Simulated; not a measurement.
## HfO2 (P2_1/c): phonons and vibrational spectra

How does HfO2 (P2_1/c) vibrate, and is this structure a minimum?

Main program and level: unnamed code; DFT LDA, scalar-relativistic, plane waves, PAW; PAW set soft_1.

## 1. Set-up

It takes space group P2_1/c (No. 14, monoclinic). The conventional cell has a = 5.118 Å, b = 5.186 Å, c = 5.284 Å, α = 90.00°, β = 99.35°, γ = 90.00°. Hf has 7 O at 2.03 to 2.25 Å nearest. O has 4 Hf at 2.14 to 2.25 Å nearest. O has 3 Hf at 2.03 to 2.12 Å nearest. Farther neighbours and most contacts between anions are not listed.

## 2. Relaxation

The cell and atoms are relaxed, since residual forces and stress would shift the frequencies.

File input.yaml:

```yaml
crystal:
  lattice:
    - [5.118, 0.0, 0.0]
    - [0.0, 5.1857, 0.0]
    - [-0.8586630598, 0.0, 5.2138671406]
  atoms:
    - { symbol: Hf, position: [0.2755, 0.0397, 0.208] }
    - { symbol: Hf, position: [0.7245, 0.5397, 0.292] }
    - { symbol: Hf, position: [0.7245, 0.9603, 0.792] }
    - { symbol: Hf, position: [0.2755, 0.4603, 0.708] }
    - { symbol: O, position: [0.4487, 0.7581, 0.4801] }
    - { symbol: O, position: [0.5513, 0.2581, 0.0199] }
    - { symbol: O, position: [0.5513, 0.2419, 0.5199] }
    - { symbol: O, position: [0.4487, 0.7419, 0.9801] }
    - { symbol: O, position: [0.0742, 0.3316, 0.3467] }
    - { symbol: O, position: [0.9258, 0.8316, 0.1533] }
    - { symbol: O, position: [0.9258, 0.6684, 0.6533] }
    - { symbol: O, position: [0.0742, 0.1684, 0.8467] }
kpoints:
  mp_grid: { grid: [4, 4, 4] }
hamiltonian:
  xc: lda
  pseudopotentials: { kind: paw, paw: { folder: soft_1 }, xc_functional: pbe }
scf:
  occupations: { method: gaussian, width: 0.02 }
output:
  forces: true
  stress: true
  eigenvalues: true
relax:
  adjacent_minimum: "off"
  f_tol: 0.005
  max_steps: 80
  cell: { stress_tol: 0.05 }
```

Launch:

```
dft run input.yaml --threads 4 --pin off --max-ram 15360MiB --backend cpu --events-out ev --progress --plain --runs-dir out
```

Numbers of over 12 decimals in the logs are rounded to 6 here.

Log:

```text
Engine: dft, aarch64-unknown-linux-gnu
Pseudopotentials: kind: paw
Pseudopotential: Hf, paw, valence charge 26, recommended cutoff 420 eV (normal), soft_1/Hf.paw
Pseudopotential: O, paw, valence charge 6, recommended cutoff 420 eV (normal), soft_1/O.paw
Functional definition: SPW92
  exchange = slater_x
  correlation = pw_c
Crystal: 12 atoms, lattice volume = 138.378 Å³
Basis set: ecut = 420 eV, 2699 PW (Γ)
Bands: 92, of which v1, the nominal top of the filled ones, is band 76 counted from 1 (75 counted from 0)
Symmetry: 4 space group operations
Space group: P21/c (ITA 14), of the structure as read, at distance tolerance 5.2e-5 Å
k-points: 30 of 64
Non-local potential: Hf, projectors of the file, l = 0: 3, l = 1: 2, l = 2: 2, l = 3: 3
Non-local potential: O, projectors of the file, l = 0: 2, l = 1: 2, l = 2: 1
PAW form: soft (Blöchl's): semilocal exchange-correlation on the pseudo side does not see the compensation charge
PAW frozen core: Hf, regenerated for the run's functional, and the local potential with it (the file was generated under x = pbe(κ = 0.804, μ = 0.219515), c = pbe(β = 0.066725))
PAW frozen core: O, regenerated for the run's functional, and the local potential with it (the file was generated under x = pbe(κ = 0.804, μ = 0.219515), c = pbe(β = 0.066725))
PAW one-centre angular grid: Hf, 590 points (default); XC on 64 Gauss nodes
PAW one-centre angular grid: O, 110 points (default); XC on 64 Gauss nodes
Initial density: superposition of atomic densities (chi_scale 0.1, normalization cell, long waves kept (reshape's long-wave potential 0.02 eV rms))
Initial wavefunctions: pseudopotential atomic-orbital guess
Functional: x = slater, c = lda
SCF iter   1: F=—  HF=-66378.474168 eV  |F-HF|=—  |Δ(HF+E_count)|=         —  Δρ=9.30e-2  dr2=9.94e0  ethr=3.10e-3  ⟨swp⟩=6.0  Hψ=8427  notcnv=0  defer=114
preconditioner: auto → Resta (q_TF=auto, 2.771 Å⁻¹)  ε∞=4.9  [insulator: Δε(μ)=3.003 eV  Ē_g=19.161 eV  σ=0.020 eV  W_gap=1.00  n_scr=52 (ndim 8)  ℏωp=37.9 eV  f_vac=0.008  D(μ)=0.00/eV (n_scr^D=0)  ε∞_Penn≈4.9]
SCF iter   2: F=—  HF=-66375.985890 eV  |F-HF|=—  |Δ(HF+E_count)|=    2.49e0  Δρ=4.07e-2  dr2=2.19e0  ethr=3.10e-3  ⟨swp⟩=2.9  Hψ=5607  notcnv=0  defer=297
SCF iter   3: F=—  HF=-66375.274911 eV  |F-HF|=—  |Δ(HF+E_count)|=   7.11e-1  Δρ=2.20e-2  dr2=6.96e-1  ethr=1.44e-3  ⟨swp⟩=2.0  Hψ=4318  notcnv=0  defer=297
SCF iter   4: F=—  HF=-66375.064314 eV  |F-HF|=—  |Δ(HF+E_count)|=   2.11e-1  Δρ=7.48e-3  dr2=5.64e-2  ethr=4.58e-4  ⟨swp⟩=3.0  Hψ=5075  notcnv=0  defer=297
SCF iter   5: F=—  HF=-66375.079997 eV  |F-HF|=—  |Δ(HF+E_count)|=   1.57e-2  Δρ=3.72e-3  dr2=1.95e-2  ethr=3.71e-5  ⟨swp⟩=2.0  Hψ=4632  notcnv=0  defer=303
SCF iter   6: F=—  HF=-66375.067962 eV  |F-HF|=—  |Δ(HF+E_count)|=   1.20e-2  Δρ=6.88e-4  dr2=7.29e-4  ethr=1.29e-5  ⟨swp⟩=2.0  Hψ=4940  notcnv=0  defer=303
[...]
max |Σ_I F_I| component: 8.67e-19 eV/Å
--- Stress (GPa, compression-positive) ---
       -0.009088       0.000000       0.002625
        0.000000      -0.004412       0.000000
        0.002625       0.000000       0.001551
  P = ⅓ Tr σ = -0.0040 GPa (-0.040 kbar)
--- Band table (eV; the first three rows and the last of 30) ---
  k-point 0: bands = [... 72 lower, 12.6054, 12.7549, 13.0572, 13.2184, 17.6221, 18.3583, 18.4379, 18.7364, ... 12 higher]
  k-point 1: bands = [... 72 lower, 12.3755, 12.6673, 12.8735, 13.0312, 17.7323, 18.1221, 18.3526, 18.7699, ... 12 higher]
  k-point 2: bands = [... 72 lower, 12.3374, 12.3374, 12.7440, 12.7440, 17.9035, 17.9035, 18.4600, 18.4600, ... 12 higher]
  k-point 29: bands = [... 72 lower, 12.1038, 12.1038, 12.5043, 12.5043, 17.7658, 17.7658, 18.4772, 18.4772, ... 12 higher]
--- Relaxed structure (9 steps of the walk, 9 accepted, 2 SCFs on fresh bases) ---
  F+E_penalty+E_count = -66375.21581916 eV   max|allowed force component| = 2.216e-3 eV/Å   (the final SCF, on the basis selected at the relaxed cell)
  cell:  # Å, volume = 133.4706 Å³
    - [5.047800, 0, -0.010334]
    - [0, 5.140612, 0]
    - [-0.857413, 0, 5.145373]
  atoms:
    - { symbol: Hf, position: [0.277776, 0.042760, 0.208357] }
    - { symbol: Hf, position: [0.722224, 0.542760, 0.291643] }
    - { symbol: Hf, position: [0.722224, 0.957240, 0.791643] }
    - { symbol: Hf, position: [0.277776, 0.457240, 0.708357] }
    - { symbol: O, position: [0.446270, 0.758489, 0.481267] }
    - { symbol: O, position: [0.553730, 0.258489, 0.018733] }
    - { symbol: O, position: [0.553730, 0.241511, 0.518733] }
    - { symbol: O, position: [0.446270, 0.741511, 0.981267] }
    - { symbol: O, position: [0.072897, 0.340843, 0.337769] }
    - { symbol: O, position: [0.927103, 0.840843, 0.162231] }
    - { symbol: O, position: [0.927103, 0.659157, 0.662231] }
    - { symbol: O, position: [0.072897, 0.159157, 0.837769] }
```

It took 86 s on 4 threads of Arm Neoverse V1, shared host; peak memory 0.73 GiB.

Step by step:

```csv
step,energy less that of the first step (eV),largest force component (eV/Å),pressure (GPa),volume (Å³)
1,0.0000,0.3767,-7.76,138.38
2,-0.1376,0.2480,1.87,132.79
3,-0.1593,0.0811,0.21,133.80
4,-0.1620,0.0486,-0.04,133.78
5,-0.1645,0.0306,-0.05,133.63
6,-0.1648,0.0097,0.00,133.63
7,-0.1649,0.0008,0.00,133.63
8,-0.1468,0.0022,-0.23,133.63
9,-0.1476,0.0051,0.02,133.47
10,-0.1476,0.0022,0.00,133.47
11,-0.1471,0.0022,0.00,133.47
```

The log counts 2 steps on a newly chosen plane-wave basis, not all of them marked here; energy and pressure can jump at such steps.

Forces are held to the 4 operations that the run works with; a distortion that breaks them can't arise in this run.

```csv
cell as run,before,after,change
a (Å),5.118,5.048,-1.4 %
b (Å),5.186,5.141,-0.9 %
c (Å),5.284,5.216,-1.3 %
β (°),99.35,99.58,+0.2 %
volume (Å³/atom),11.53,11.12,-3.5 %
```

The atoms that moved most (Å, as changes of fractional coordinates times the final cell):

| atom | dx | dy | dz | length |
| --- | --- | --- | --- | --- |
| O10 | -0.001 | 0.048 | 0.046 | 0.066 |
| O11 | -0.001 | -0.048 | 0.046 | 0.066 |
| O12 | 0.001 | -0.048 | -0.046 | 0.066 |
| O9 | 0.001 | 0.048 | -0.046 | 0.066 |
| Hf4 | 0.011 | -0.016 | 0.002 | 0.019 |
| Hf2 | -0.011 | 0.016 | -0.002 | 0.019 |
| Hf1 | 0.011 | 0.016 | 0.002 | 0.019 |
| Hf3 | -0.011 | -0.016 | -0.002 | 0.019 |

A gap read on the k-mesh alone can miss the band edges.

This step gave:

```yaml
pressure: -0.003983 GPa
gap_on_the_k_mesh: 3.945 eV
volume_per_atom: 11.12 Å³
direct_gap_on_mesh: 4.049 eV
```

In this step the volume went from 11.53 to 11.12 Å³/atom.

## 3. Relaxing to small forces for the phonons

Phonons need a cell at rest on their own settings, so the relaxation is repeated with tight tolerances on forces and stress on the k mesh and occupations of the first response run.

File input.yaml:

```yaml
crystal:
  lattice:
    - [5.0477996201, 0.0, -0.0103337428]
    - [0.0, 5.1406115349, 0.0]
    - [-0.8574126278, 0.0, 5.145372508]
  atoms:
    - { symbol: Hf, position: [0.2777762682, 0.0427603739, 0.2083570886] }
    - { symbol: Hf, position: [0.7222237318, 0.5427603739, 0.2916429114] }
    - { symbol: Hf, position: [0.7222237318, 0.9572396261, 0.7916429114] }
    - { symbol: Hf, position: [0.2777762682, 0.4572396261, 0.7083570886] }
    - { symbol: O, position: [0.4462702717, 0.7584894268, 0.4812670028] }
    - { symbol: O, position: [0.5537297283, 0.2584894268, 0.0187329972] }
    - { symbol: O, position: [0.5537297283, 0.2415105732, 0.5187329972] }
    - { symbol: O, position: [0.4462702717, 0.7415105732, 0.9812670028] }
    - { symbol: O, position: [0.0728965327, 0.3408429784, 0.3377691343] }
    - { symbol: O, position: [0.9271034673, 0.8408429784, 0.1622308657] }
    - { symbol: O, position: [0.9271034673, 0.6591570216, 0.6622308657] }
    - { symbol: O, position: [0.0728965327, 0.1591570216, 0.8377691343] }
kpoints:
  mp_grid: { grid: [4, 4, 4] }
hamiltonian:
  xc: lda
  pseudopotentials: { kind: paw, paw: { folder: soft_1 }, xc_functional: pbe }
scf:
  occupations: { method: fixed }
output:
  forces: true
  stress: true
  eigenvalues: true
relax:
  adjacent_minimum: "off"
  f_tol: 0.001
  max_steps: 60
  cell: { stress_tol: 0.01 }
```

Log:

```text
[...]
Crystal: 12 atoms, lattice volume = 133.471 Å³
Basis set: ecut = 420 eV, 2599 PW (Γ)
Bands: 92, of which v1, the nominal top of the filled ones, is band 76 counted from 1 (75 counted from 0)
[... 1 set-up line as in the run before ...]
[...]
k-points: 30 of 64
[...]
SCF iter   1: F=—  HF=-66378.702903 eV  |F-HF|=—  |Δ(HF+E_count)|=         —  Δρ=9.37e-2  dr2=9.95e0  ethr=3.10e-3  ⟨swp⟩=4.4  Hψ=7776  notcnv=0  defer=375
[...]
- { symbol: Hf, position: [0.722233, 0.957242, 0.791660] }
    - { symbol: Hf, position: [0.277767, 0.457242, 0.708340] }
    - { symbol: O, position: [0.446267, 0.758505, 0.481260] }
    - { symbol: O, position: [0.553733, 0.258505, 0.018740] }
    - { symbol: O, position: [0.553733, 0.241495, 0.518740] }
    - { symbol: O, position: [0.446267, 0.741495, 0.981260] }
    - { symbol: O, position: [0.072890, 0.340826, 0.337760] }
    - { symbol: O, position: [0.927110, 0.840826, 0.162240] }
    - { symbol: O, position: [0.927110, 0.659174, 0.662240] }
    - { symbol: O, position: [0.072890, 0.159174, 0.837760] }
[key lines of the parts left out:]
P = ⅓ Tr σ = -0.0013 GPa (-0.013 kbar)
```

Elapsed: 55 s, on 4 threads; peak memory 0.72 GiB.

Little changed from the start: no atom moved by 0.005 Å and no cell edge by 0.1 %.

Numbers from this step:

| Quantity | Value |
| --- | --- |
| pressure | -0.001327 GPa |

The largest force component left is 0.26 meV/Å and the pressure is -0.001 GPa, within the tolerances set. The cell now holds 11.12 Å³/atom.

## 4. Zone-centre response

The zone centre is the only wavevector solved here; it holds the modes that light can see, as far as symmetry allows. No field response is asked.

File input.yaml:

```yaml
crystal:
  lattice:
    - [5.0477867437, 0.0, -0.0103227367]
    - [0.0, 5.1406316248, 0.0]
    - [-0.857399291, 0.0, 5.145338689]
  atoms:
    - { symbol: Hf, position: [0.2777668036, 0.0427575854, 0.2083402429] }
    - { symbol: Hf, position: [0.7222331964, 0.5427575854, 0.2916597571] }
    - { symbol: Hf, position: [0.7222331964, 0.9572424146, 0.7916597571] }
    - { symbol: Hf, position: [0.2777668036, 0.4572424146, 0.7083402429] }
    - { symbol: O, position: [0.4462666923, 0.7585054525, 0.4812599925] }
    - { symbol: O, position: [0.5537333077, 0.2585054525, 0.0187400075] }
    - { symbol: O, position: [0.5537333077, 0.2414945475, 0.5187400075] }
    - { symbol: O, position: [0.4462666923, 0.7414945475, 0.9812599925] }
    - { symbol: O, position: [0.0728901614, 0.3408263923, 0.337760018] }
    - { symbol: O, position: [0.9271098386, 0.8408263923, 0.162239982] }
    - { symbol: O, position: [0.9271098386, 0.6591736077, 0.662239982] }
    - { symbol: O, position: [0.0728901614, 0.1591736077, 0.837760018] }
kpoints:
  mp_grid: { grid: [4, 4, 4] }
hamiltonian:
  xc: lda
  pseudopotentials: { kind: paw, paw: { folder: soft_1 }, xc_functional: pbe }
scf:
  occupations: { method: fixed }
output:
  eigenvalues: true
phonons:
  method: dfpt
```

Log:

```text
[...]
Crystal: 12 atoms, lattice volume = 133.470 Å³
Basis set: ecut = 420 eV, 2599 PW (Γ), exchange–correlation on 72×72×72 points (8 copies of the dense FFT grid, shifted against one another)
Bands: 92, of which v1, the nominal top of the filled ones, is band 76 counted from 1 (75 counted from 0)
[... 1 set-up line as in the run before ...]
k-points: 36 of 64 (irreducible under 1 space group operation, time reversal used)
[...]
SCF iter   1: F=—  HF=-66378.702966 eV  |F-HF|=—  |Δ(HF+E_count)|=         —  Δρ=9.37e-2  dr2=9.95e0  ethr=3.10e-3  ⟨swp⟩=4.4  Hψ=9340  notcnv=0  defer=449
[...]
SCF iter  13: F=-66375.215830 eV  HF=-66375.215830 eV  |F-HF|=1.46e-11  |Δ(HF+E_count)|=  2.91e-11  Δρ=2.11e-7  dr2=5.85e-11  ethr=1.00e-12  ⟨swp⟩=15.2  Hψ=23799  notcnv=0
SCF 1 converged in 13 iterations: F = -66375.215830 eV  dr2 = 5.85e-11
[...]
NSCF: frozen V_eff on 30 k-points
[...]
DFPT response loops at q = (0, 0, 0) (fractional): preconditioner auto → Resta (q_TF=auto, 2.788 Å⁻¹)  ε∞=3.9 (no band partly filled); β = 1.00, the filter's whole step (`scf.mixing.beta` (0.50) is not read by the response loops at its default; to damp them type it under 1.00, their step now; it binds the ground state too); Anderson in place of MSR1; while a model of the screening serves, it and β = 1 on shorter waves in the place of filter and β
SCF converged after 13 iterations
Free energy (F): -66375.215830 eV
[...]
Internal energy: -66375.215830 eV  (E = F + TS)
E sigma→0 (E₀):  -66375.215830 eV
Fermi energy:    13.218277 eV
[...]
--- Band table (eV; the first three rows and the last of 36) ---
  k-point 0: bands = [... 72 lower, 12.6054, 12.7549, 13.0572, 13.2183, 17.6221, 18.3581, 18.4383, 18.7368, ... 12 higher]
  k-point 1: bands = [... 72 lower, 12.3753, 12.6673, 12.8735, 13.0310, 17.7324, 18.1226, 18.3523, 18.7697, ... 12 higher]
  k-point 2: bands = [... 72 lower, 12.3375, 12.3375, 12.7439, 12.7439, 17.9040, 17.9040, 18.4598, 18.4598, ... 12 higher]
  k-point 35: bands = [... 72 lower, 12.1039, 12.1039, 12.5042, 12.5042, 17.7659, 17.7659, 18.4775, 18.4775, ... 12 higher]
--- Phonons (Γ-DFPT): 9 representative perturbations + reference (Σ response iterations 60) ---
  ASR residual: 3.482e-5 → 0.000e0 eV/Å²; symmetrization residual: 2.995e-6 eV/Å²
  ASR residual per site (eV/Å²): 2.20e-5 2.20e-5 2.20e-5 2.20e-5 3.48e-5 3.48e-5 3.48e-5 3.48e-5 2.79e-5 2.79e-5 2.79e-5 2.79e-5
  Γ frequencies (cm⁻¹): 0.00 0.00 0.00 123.32 131.81 134.99 135.67 148.67 167.80 183.84 235.91 243.77 253.94 255.34 255.35 319.66 331.21 342.29 345.48 360.25 389.92 404.31 404.70 411.50 492.37 499.15 510.22 516.51 552.68 572.49 609.31 634.32 657.87 668.36 736.14 771.83
  non-analytic LO–TO correction: not included (Born effective charges unavailable; polar crystals: no LO–TO splitting at Γ)
```

Run time: 3.9 min. Hardware: 4 threads; peak memory 5.2 GiB.

Reading the cycles: dr2 is the Hartree energy of the density residual (eV), the measure of convergence; HF is the Harris–Foulkes estimate of the energy, which meets the free energy F at convergence.

Numbers from this step:

| Property | Result |
| --- | --- |
| sum-rule residual before enforcement | 3.48e-5 eV/Å² |
| point group | 2/m |
| highest optical mode at the zone centre (no LO-TO term) | 771.8 cm⁻¹ |
| lowest optical zone-centre mode | 123.3 cm⁻¹ |

Without the LO-TO term. Patterns of degenerate modes are one choice out of their space. The modes at Γ (shares of kinetic energy by element, %); the lowest 24 and highest 6 of 36:

```csv
mode,frequency (cm⁻¹),symmetry,Hf %,O %
1,0.0,acoustic,85,15
2,0.0,acoustic,85,15
3,0.0,acoustic,85,15
4,123.3,Ag,25,75
5,131.8,Bg,99,1
6,135.0,Au,99,1
7,135.7,Ag,96,4
8,148.7,Ag,76,24
9,167.8,Bg,98,2
10,183.8,Au,98,2
11,235.9,Bu,20,80
12,243.8,Bg,100,0
13,253.9,Bu,77,23
14,255.3,Au,7,93
15,255.3,Ag,96,4
16,319.7,Bu,10,90
17,331.2,Bg,2,98
18,342.3,Ag,4,96
19,345.5,Bu,10,90
20,360.2,Au,6,94
21,389.9,Ag,1,99
22,404.3,Bg,0,100
23,404.7,Bu,12,88
24,411.5,Au,3,97
31,609.3,Au,1,99
32,634.3,Bg,0,100
33,657.9,Au,0,100
34,668.4,Ag,1,99
35,736.1,Bu,1,99
36,771.8,Bg,1,99
```

Displacements in mode 4 (123.3 cm⁻¹), the largest set to 1:
```
Hf1  0.06 -0.12 -0.22
Hf2 -0.06 -0.12  0.22
Hf3 -0.06  0.12  0.22
Hf4  0.06  0.12 -0.22
O5  -0.13  0.14  0.23
O6   0.13  0.14 -0.23
O7   0.13 -0.14 -0.23
O8  -0.13 -0.14  0.23
O9   0.68  1.00 -0.85
O10 -0.68  1.00  0.85
O11 -0.68 -1.00  0.85
O12  0.68 -1.00 -0.85
```

Displacements in mode 18 (342.3 cm⁻¹), the largest set to 1:
```
Hf1  0.06 -0.01 -0.03
Hf2 -0.06 -0.01  0.03
Hf3 -0.06  0.01  0.03
Hf4  0.06  0.01 -0.03
O5   0.27 -0.12 -1.00
O6  -0.27 -0.12  1.00
O7  -0.27  0.12  1.00
O8   0.27  0.12 -1.00
O9   0.14  0.05 -0.02
O10 -0.14  0.05  0.02
O11 -0.14 -0.05  0.02
O12  0.14 -0.05 -0.02
```

Before it was imposed, the acoustic sum rule was missed by 3.5e-5 eV/Å². Small misses are needed for a sound result but don't prove that mesh and cutoff are converged. The lowest optical mode is real, 123 cm⁻¹.

## 5. Summary of results

| Item | Value |
| --- | --- |
| space group after relaxation (within 0.01 Å) | P2_1/c |
| volume per atom | 11.1 Å³ |
| gap on the k-mesh | 3.94 eV |
| highest optical mode at the zone centre (no LO-TO term) | 772 cm⁻¹ |
| lowest optical zone-centre mode | 123 cm⁻¹ |
| imaginary modes at Γ (the only wavevector solved) | none |

In words: The structure is stable against zone-centre distortions, since no mode there is imaginary; other wavevectors were not solved, so zone-boundary instabilities are untested. Without the field, the optical modes at Γ span 123 to 772 cm⁻¹. No dispersion was computed. The highest mode in this list at Γ, 771.8 cm⁻¹, is mostly motion of O (99 % of the kinetic energy). Spin-orbit coupling is left out, which can matter for the heavy elements here. The PAW files were made for PBE and serve the other functionals too. These are harmonic frequencies at zero temperature: anharmonic shifts, linewidths and thermal expansion are left out.

[Logs are printed without paths, hosts, clocks, repeated set-up lines and the standing remarks that a program may print on its own settings, such as how far it seeks lower states.]

[Hosts, paths, dates, database ids (printed as entryN), source tags and the programs' standing remarks are cut or masked in the printed files.]
